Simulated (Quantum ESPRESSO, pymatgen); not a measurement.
# SiO2 (Stishovite): is the PBE cell converged?, part 2 of 2

The experiment: a structure determination of SiO2 (Stishovite) (doi:10.1007/BF00308155, 1986; from the Crystallography Open Database) gives coordinates of symmetry P4_2/mnm and, in the standard setting, a = 4.1811 Å, c = 2.6665 Å, at 300.15 K. Of 5 other database entries left by a screen for date, conditions and known doubts (one for each paper, copies merged, outliers from papers on other subjects dropped), 5 agree within 0.3 % on the edges; their volumes differ by -0.2 to 0.0 %. The database also has entries of this formula in P3_221, C2/c and P4_12_12, which weren't examined. The calculations give a static lattice, without the thermal and zero-point expansion that the measured cell holds, so a cell somewhat smaller than measured can be the better one. Before PBE is judged against this, how far do numerical settings move its result?

Plane-wave DFT relaxations.

So far. Step 4 (PBE, cutoff 735 eV): PBE, cutoff 735 eV: volume error +3.6 %, against +3.6 % for PBE; the edges move by 0.03 % at most. Step 5 (PBE, k-mesh 5×5×8): PBE, k-mesh 5×5×8: volume error +3.6 %, against +3.6 % for PBE; the edges move by 0.00 % at most.

### 6. PBE, k-mesh 9×9×13

Level of this step: DFT, PBE, plane waves, GBRV 1.5 ultrasoft potentials, scalar-relativistic, no spin, cell and ions relaxed at zero pressure, no thermal or zero-point expansion (Quantum ESPRESSO).

This run takes the base input with another k-mesh, to see whether the cell has converged in Brillouin-zone sampling.

pw.in

```
&control
  calculation = 'vc-relax'
  pseudo_dir = './'
  outdir = './tmp'
  disk_io = 'none'
  tstress = .true.
  tprnfor = .true.
  forc_conv_thr = 3.89e-04
  etot_conv_thr = 1.0e-4
  nstep = 60
/
&system
  ibrav = 0
  nat = 6
  ntyp = 2
  ecutwfc = 40
  ecutrho = 240
  occupations = 'smearing'
  smearing = 'fd'
  degauss = 0.00367
/
&electrons
  conv_thr = 3.0e-08
  mixing_beta = 0.4
  electron_maxstep = 120
/
&ions
/
&cell
  press_conv_thr = 0.15
/
ATOMIC_SPECIES
  Si 28.085 si_pbe_v1.uspp.F.UPF
  O 15.999 o_pbe_v1.2.uspp.F.UPF
CELL_PARAMETERS angstrom
  4.18110000 0.00000000 0.00000000
  0.00000000 4.18110000 0.00000000
  0.00000000 0.00000000 2.66650000
ATOMIC_POSITIONS crystal
  Si 0.00000000 0.00000000 0.00000000
  Si 0.50000000 0.50000000 0.50000000
  O 0.30580000 0.30580000 0.00000000
  O 0.19420000 0.80580000 0.50000000
  O 0.69420000 0.69420000 0.00000000
  O 0.80580000 0.19420000 0.50000000
K_POINTS automatic
  9 9 13 0 0 0
```

On the command line:

```bash
$ OMP_NUM_THREADS=1 mpirun -n 4 pw.x -nk 4 -in pw.in > pw.x.log
```

The program printed:

```text
[banner, memory and clock lines left out]
Program PWSCF v.7.5 starts

          URL

     Message from routine setup:
     using ibrav=0 with symmetry is DISCOURAGED, use correct ibrav instead

     G-vector sticks info

     bravais-lattice index     =            0
     lattice parameter (alat)  =       7.9011  a.u.
     unit-cell volume          =     314.5714 (a.u.)^3
     number of atoms/cell      =            6
[...]
Total force =     0.000065     Total SCF correction =     0.000004

     Computing stress (Cartesian axis) and pressure

          total   stress  (Ry/bohr**3)                   (kbar)     P=        0.96
[...]
0.00000000   0.00000713   0.00000000            0.00        1.05        0.00
   0.00000000   0.00000000   0.00000521            0.00        0.00        0.77

     Message from routine punch:
     Nothing written, as per user request (disk_io='none')

     [... timings left out ...]
[key lines of the parts left out:]
!    total energy              =    -148.95485364 Ry
the Fermi energy is    13.8458 ev
convergence has been achieved in  10 iterations
```

Wall time 79 s (4 MPI ranks of Arm Neoverse V1, shared host); peak memory 0.33 GiB.

Conventional cell: a = 4.2374 Å (+1.35 %), c = 2.6908 Å (+0.91 %); volume 8.052 Å³ an atom.

PBE, k-mesh 9×9×13: volume error +3.6 %, against +3.6 % for PBE; the edges move by 0.00 % at most.

### 7. PBE (QE, PseudoDojo)

Quantum ESPRESSO runs PBE again with another set of potentials, PseudoDojo 0.4.1 norm-conserving, and a cutoff of 1143 eV that wasn't tested.

pw.in: that of step 6 with these lines changed.

```diff
@@ -15,4 +15,4 @@
   ntyp = 2
-  ecutwfc = 40
-  ecutrho = 240
+  ecutwfc = 84
+  ecutrho = 336
   occupations = 'smearing'
@@ -32,4 +32,4 @@
 ATOMIC_SPECIES
-  Si 28.085 si_pbe_v1.uspp.F.UPF
-  O 15.999 o_pbe_v1.2.uspp.F.UPF
+  Si 28.085 Si.upf
+  O 15.999 O.upf
 CELL_PARAMETERS angstrom
@@ -46,2 +46,2 @@
 K_POINTS automatic
-  9 9 13 0 0 0
+  7 7 10 0 0 0
```

The program printed:

```text
[banner, memory and clock lines left out]
Program PWSCF v.7.5 starts

          URL

     Message from routine setup:
     using ibrav=0 with symmetry is DISCOURAGED, use correct ibrav instead

     G-vector sticks info

     bravais-lattice index     =            0
     lattice parameter (alat)  =       7.9011  a.u.
     unit-cell volume          =     314.5714 (a.u.)^3
     number of atoms/cell      =            6
[...]
SCF correction compared to forces is large: reduce conv_thr to get better values

     Computing stress (Cartesian axis) and pressure

          total   stress  (Ry/bohr**3)                   (kbar)     P=        0.57
[...]
0.00000000   0.00000411   0.00000000            0.00        0.60        0.00
   0.00000000   0.00000000   0.00000350            0.00        0.00        0.51

     Message from routine punch:
     Nothing written, as per user request (disk_io='none')

     [... timings left out ...]
[key lines of the parts left out:]
!    total energy              =    -149.73659614 Ry
the Fermi energy is    14.0589 ev
convergence has been achieved in  11 iterations
```

Elapsed: 1.8 min, on 4 MPI ranks; peak memory 0.36 GiB; 7.2 min of CPU time.

Conventional cell: a = 4.2282 Å (+1.13 %), c = 2.6891 Å (+0.85 %); volume 8.012 Å³ an atom.

PBE (QE, PseudoDojo): volume error +3.1 %, against +3.6 % for PBE; the edges move by 0.22 % at most; the session doesn't test why.

### 8. PBE, at most 3 SCF cycles

The next run changes the settings shown in the input.

pw.in: that of step 7 with these lines changed.

```diff
@@ -9,3 +9,3 @@
   etot_conv_thr = 1.0e-4
-  nstep = 60
+  nstep = 30
 /
@@ -15,4 +15,4 @@
   ntyp = 2
-  ecutwfc = 84
-  ecutrho = 336
+  ecutwfc = 40
+  ecutrho = 240
   occupations = 'smearing'
@@ -24,3 +24,3 @@
   mixing_beta = 0.4
-  electron_maxstep = 120
+  electron_maxstep = 3
 /
@@ -32,4 +32,4 @@
 ATOMIC_SPECIES
-  Si 28.085 Si.upf
-  O 15.999 O.upf
+  Si 28.085 si_pbe_v1.uspp.F.UPF
+  O 15.999 o_pbe_v1.2.uspp.F.UPF
 CELL_PARAMETERS angstrom
```

The program printed:

```text
[banner, memory and clock lines left out]
Program PWSCF v.7.5 starts

          URL

     Message from routine setup:
     using ibrav=0 with symmetry is DISCOURAGED, use correct ibrav instead

     G-vector sticks info

     bravais-lattice index     =            0
     lattice parameter (alat)  =       7.9011  a.u.
     unit-cell volume          =     314.5714 (a.u.)^3
     number of atoms/cell      =            6
     number of atomic types    =            2
     number of electrons       =        32.00
     number of Kohn-Sham states=           20
     kinetic-energy cutoff     =      40.0000  Ry
     charge density cutoff     =     240.0000  Ry
     scf convergence threshold =      3.0E-08
     mixing beta               =       0.4000
     number of iterations used =            8  plain     mixing
     energy convergence thresh.=      1.0E-04
     force convergence thresh. =      3.9E-04
     press convergence thresh. =      1.5E-01
     Exchange-correlation= SLA  PW   PBE  PBE
                           (   1   4   3   4   0   0   0)
     nstep                     =           30

     celldm(1)=   7.901134  celldm(2)=   0.000000  celldm(3)=   0.000000
     celldm(4)=   0.000000  celldm(5)=   0.000000  celldm(6)=   0.000000

     crystal axes: (cart. coord. in units of alat)
               a(1) = (   1.000000   0.000000   0.000000 )
               a(2) = (   0.000000   1.000000   0.000000 )
               a(3) = (   0.000000   0.000000   0.637751 )

     reciprocal axes: (cart. coord. in units 2 pi/alat)
               b(1) = (  1.000000  0.000000  0.000000 )
               b(2) = (  0.000000  1.000000  0.000000 )
               b(3) = (  0.000000  0.000000  1.568011 )

     PseudoPot. # 1 for Si read from file:
     ./si_pbe_v1.uspp.F.UPF
     Pseudo is Ultrasoft + core correction, Zval =  4.0
     Generated by new atomic code, or converted to UPF format
     Using radial grid of  899 points,  6 beta functions with:
                l(1) =   0
                l(2) =   0
                l(3) =   1
[...]
Q(r) pseudized with  8 coefficients,  rinner =    0.900   0.900   0.900
                                                       0.900   0.900

     PseudoPot. # 2 for O  read from file:
     ./o_pbe_v1.2.uspp.F.UPF
     Pseudo is Ultrasoft + core correction, Zval =  6.0
     Generated by new atomic code, or converted to UPF format
     Using radial grid of  737 points,  5 beta functions with:
[...]
l(4) =   1
                l(5) =   2
     Q(r) pseudized with  8 coefficients,  rinner =    0.900   0.900   0.900
                                                       0.900   0.900

     atomic species   valence    mass     pseudopotential
     Si                4.00    28.08500     Si( 1.00)
     O                 6.00    15.99900     O ( 1.00)

     16 Sym. Ops., with inversion, found ( 8 have fractional translation)

   Cartesian axes

     site n.     atom                  positions (alat units)
         1        Si     tau(   1) = (   0.0000000   0.0000000   0.0000000  )
         2        Si     tau(   2) = (   0.5000000   0.5000000   0.3188754  )
         3        O      tau(   3) = (   0.3058000   0.3058000   0.0000000  )
         4        O      tau(   4) = (   0.1942000   0.8058000   0.3188754  )
         5        O      tau(   5) = (   0.6942000   0.6942000   0.0000000  )
         6        O      tau(   6) = (   0.8058000   0.1942000   0.3188754  )

     number of k points=    60  Fermi-Dirac smearing, width (Ry)=  0.0037
     [... k-point list left out ...]

     Dense  grid:    19825 G-vectors     FFT dimensions: (  40,  40,  30)

     Smooth grid:    10741 G-vectors     FFT dimensions: (  32,  32,  24)

     Check: negative core charge=   -0.000002

     Initial potential from superposition of free atoms

     starting charge      31.9987, renormalised to      32.0000
     Starting wfcs are   24 randomized atomic wfcs

     per-process dynamical memory:    29.4 Mb

     Self-consistent Calculation

     iteration #  1     ecut=    40.00 Ry     beta= 0.40
     Davidson diagonalization with overlap
     ethr =  1.00E-02,  avg # of iterations =  3.0

     total energy              =    -148.72262649 Ry
     estimated scf accuracy    <       1.14711656 Ry

     iteration #  2     ecut=    40.00 Ry     beta= 0.40
     Davidson diagonalization with overlap
     ethr =  3.58E-03,  avg # of iterations =  2.0

     total energy              =    -148.94615692 Ry
     estimated scf accuracy    <       0.02937572 Ry

     iteration #  3     ecut=    40.00 Ry     beta= 0.40
     Davidson diagonalization with overlap
     ethr =  9.18E-05,  avg # of iterations =  5.0

     total energy              =    -148.94957604 Ry
     estimated scf accuracy    <       0.01195549 Ry

     End of self-consistent calculation

     convergence NOT achieved after   3 iterations: stopping
     Message from routine punch:
     Nothing written, as per user request (disk_io='none')

     [... timings left out ...]
```

Elapsed: 3.6 s, on 4 MPI ranks; peak memory 0.25 GiB.

No converged result was reached; the numbers in the log don't describe the system.

The fault put into the input: too few SCF iterations (max_iter = 3).

No self-consistent density was reached, so no force or stress could be trusted. The cure is the default iteration limit.

### 9. All runs together

```csv
run,Δa (%),Δc (%),c/a,ΔV (%),largest atom shift from the start (Å),wall time
PBE,+1.35,+0.91,0.6350,+3.6,0.007,46 s
"PBE, k-mesh 4×4×5",+1.33,+0.93,0.6352,+3.6,0.007,19 s
"PBE, cutoff 735 eV",+1.32,+0.89,0.6351,+3.6,0.007,72 s
"PBE, k-mesh 5×5×8",+1.35,+0.91,0.6350,+3.6,0.007,28 s
"PBE, k-mesh 9×9×13",+1.35,+0.91,0.6350,+3.6,0.007,79 s
"PBE (QE, PseudoDojo)",+1.13,+0.85,0.6360,+3.1,0.006,1.8 min
```

The measured c/a is 0.6378. Shifts are changes of fractional coordinates times the final cell. Quantum ESPRESSO times are on 4 MPI ranks of Arm Neoverse V1, shared host.

### 10. Summary of results

```json
{"measured volume": "7.769 Å³ an atom", "PBE, base settings": "8.052 Å³ an atom (+3.6 %)", "range over the runs of the table": "+3.1 to +3.6 %"}
```

What this shows: Among the runs of the table, settings and potentials move the PBE volume by 0.5 points at most (PBE (QE, PseudoDojo)) and single edges by 0.22 %, against a volume error of +3.6 % in the base run. A denser mesh and a higher cutoff move no edge by more than 0.03 %. With other potentials the volume differs by -0.5 points (PBE (QE, PseudoDojo)); their own cutoffs and meshes weren't tested, so this compares set-ups and not programs. Thermal and zero-point motion add to the measured volume, from a few tenths of a percent in stiff or open networks to a few percent in soft salts, soft metals and crystals of the lightest elements. A static lattice lacks it, so the fair target lies below the measured volume, by an amount that wasn't calculated. The other entries differ from the reference by up to 0.2 % in volume. The series held 9 more runs that this account leaves out, of which 1 used unsound settings on purpose. Their results may lie outside the ranges given here.

[Logs are printed without paths, hosts, clocks, repeated set-up lines and the standing remarks that a program may print on its own settings, such as how far it seeks lower states.]

[Hosts, paths, dates, database ids (printed as entryN), source tags and the programs' standing remarks are cut or masked in the printed files.]

[Quantum ESPRESSO's closing line is left out.]
